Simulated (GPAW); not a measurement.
Computed Li K edges (GPAW, LDA (with +U on some cations), full core hole (charged cell), supercells with 5.6 to 6.3 Å between holes, Gaussian full width 0.9 eV up to 4 eV, rising linearly to 3.5 eV at 25 eV) of these absorbers are given in random order:
A. Li2O (Fm-3m): 4 O at 2.00 Å (tetrahedral, site symmetry -43m)
B. LiCuO2 (C2/m): 4 O at 2.11 Å and 2 O at 2.12 Å (distorted octahedral, site symmetry 2/m)

Energy from 51.8 eV of photon energy (total-energy differences plus the lowest empty eigenvalue of the charged cell, less 3.3 eV, the free-atom term for the hole's spin; none where the hole was spin-polarised); mean of 1 over the first 20 eV. In the free atom LDA prices this hole about 1 eV below PBE, which is itself good to a few eV.

```csv
E (eV),spectrum 1,spectrum 2
-2.0,0.00,0.00
-1.5,0.00,0.00
-1.0,0.00,0.00
-0.5,0.01,0.00
0.0,0.09,0.00
0.5,0.20,0.00
1.0,0.18,0.00
1.5,0.06,0.00
2.0,0.01,0.00
2.5,0.00,0.00
3.0,0.00,0.05
3.5,0.00,0.27
4.0,0.01,0.73
4.5,0.07,1.40
5.0,0.29,1.97
5.5,0.85,1.82
6.0,1.66,0.97
6.5,2.03,0.55
7.0,1.88,0.44
7.5,2.25,1.04
8.0,3.29,2.80
8.5,3.88,3.58
9.0,3.40,2.84
9.5,2.53,1.78
10.0,2.05,1.24
10.5,1.90,0.98
11.0,1.68,0.68
11.5,1.32,0.50
12.0,0.99,0.42
12.5,0.83,0.35
13.0,0.80,0.31
13.5,0.81,0.35
14.0,0.80,0.45
14.5,0.76,0.59
15.0,0.72,0.73
15.5,0.70,0.83
16.0,0.68,0.85
16.5,0.63,0.80
17.0,0.55,0.71
17.5,0.45,0.64
18.0,0.38,0.62
18.5,0.34,0.67
19.0,0.32,0.78
19.5,0.33,0.92
20.0,0.33,1.02
20.5,0.35,1.05
21.0,0.36,1.01
21.5,0.38,0.92
22.0,0.39,0.81
22.5,0.39,0.71
23.0,0.39,0.62
23.5,0.40,0.54
24.0,0.40,0.46
24.5,0.40,0.40
25.0,0.41,0.35
25.5,0.41,0.30
26.0,0.40,0.27
26.5,0.40,0.25
27.0,0.40,0.25
27.5,0.40,0.25
28.0,0.40,0.25
28.5,0.41,0.25
29.0,0.42,0.25
29.5,0.43,0.24
30.0,0.44,0.23
30.5,0.44,0.22
31.0,0.44,0.21
31.5,0.43,0.20
32.0,0.43,0.20
```

Which spectrum belongs to which crystal?

Spectrum 1 is B (rising edge 57.2 eV, maxima 0.7 eV (0.21), 6.5 eV (2.03) and 8.5 eV (3.88) above its zero). Spectrum 2 is A (rising edge 55.7 eV, maxima 1.7 eV (2.05) and 5.0 eV (3.60) above its zero). After the best relative shift (up to 4 eV allowed) the shapes differ by 50 % r.m.s. (of the curve's own r.m.s. level). Between 0 and 20 eV on the axis shown, they part most near 5.0 eV, where Li2O (Fm-3m) is higher by 1.7. The rising edges span 1.5 eV, lowest for Li2O (Fm-3m). The higher edge belongs to the site with more neighbours (6 against 4).

The hole lies in one spin channel, while the script sums the empty states of both and takes the lower zero; where the two channels are split, this blurs and shifts the curve. The starting moments shrank to 0.00 μB or less, so this is hardly a magnetic state. Lifetime broadening is put in by hand, and intensities beyond about 20 eV depend on it. Meshes are coarse enough for small ripples in Li2O (Fm-3m) and LiCuO2 (C2/m). All cells keep the holes under 6.5 Å apart, so shapes are probably not fully converged. The structures are entries of the Crystallography Open Database and the Materials Project (computed), used as given.

Measured cost of this study's runs, whether or not they are used above (GPAW, cutoff 500 eV), on shared hosts:

| run | level | formula | atoms | k-mesh | spectrum's k-mesh | empty bands | core hole | hardware | runs | wall time |
| --- | --- | --- | --- | --- | --- | --- | --- | --- | --- | --- |
| SCF | LDA+U, spin-polarised | LiCuO2 | 8 | 3×7×7 | – | – | – | 4 MPI ranks of Arm Neoverse V2 | 1 | 56 s |
| SCF | LDA+U, spin-polarised | LiCuO2 | 24 | 2×2×2 | – | – | – | 4 MPI ranks of Arm Neoverse V2 | 1 | 85 s |
| core-level spectrum | LDA+U, spin-polarised | LiCuO2 | 24 | 2×2×2 | 3×3×3 | 135 | FCH | 4 MPI ranks of Arm Neoverse V2 | 1 | 6.3 min |
| SCF | LDA | Li2O | 3 | 9×9×9 | – | – | – | 4 MPI ranks of Arm Neoverse V1 | 1 | 3.8 s |
| SCF | LDA | Li2O | 18 | 4×3×4 | – | – | – | 4 MPI ranks of Arm Neoverse V1 | 5 | 17 to 24 s each |
| core-level spectrum | LDA | Li2O | 18 | 4×3×4 | 5×5×5 | 90 | FCH | 4 MPI ranks of Arm Neoverse V1 | 1 | 93 s |

[Logs are printed without paths, hosts, clocks, repeated set-up lines and the standing remarks that a program may print on its own settings, such as how far it seeks lower states.]

[Hosts, paths, dates, database ids (printed as entryN), source tags and the programs' standing remarks are cut or masked in the printed files.]
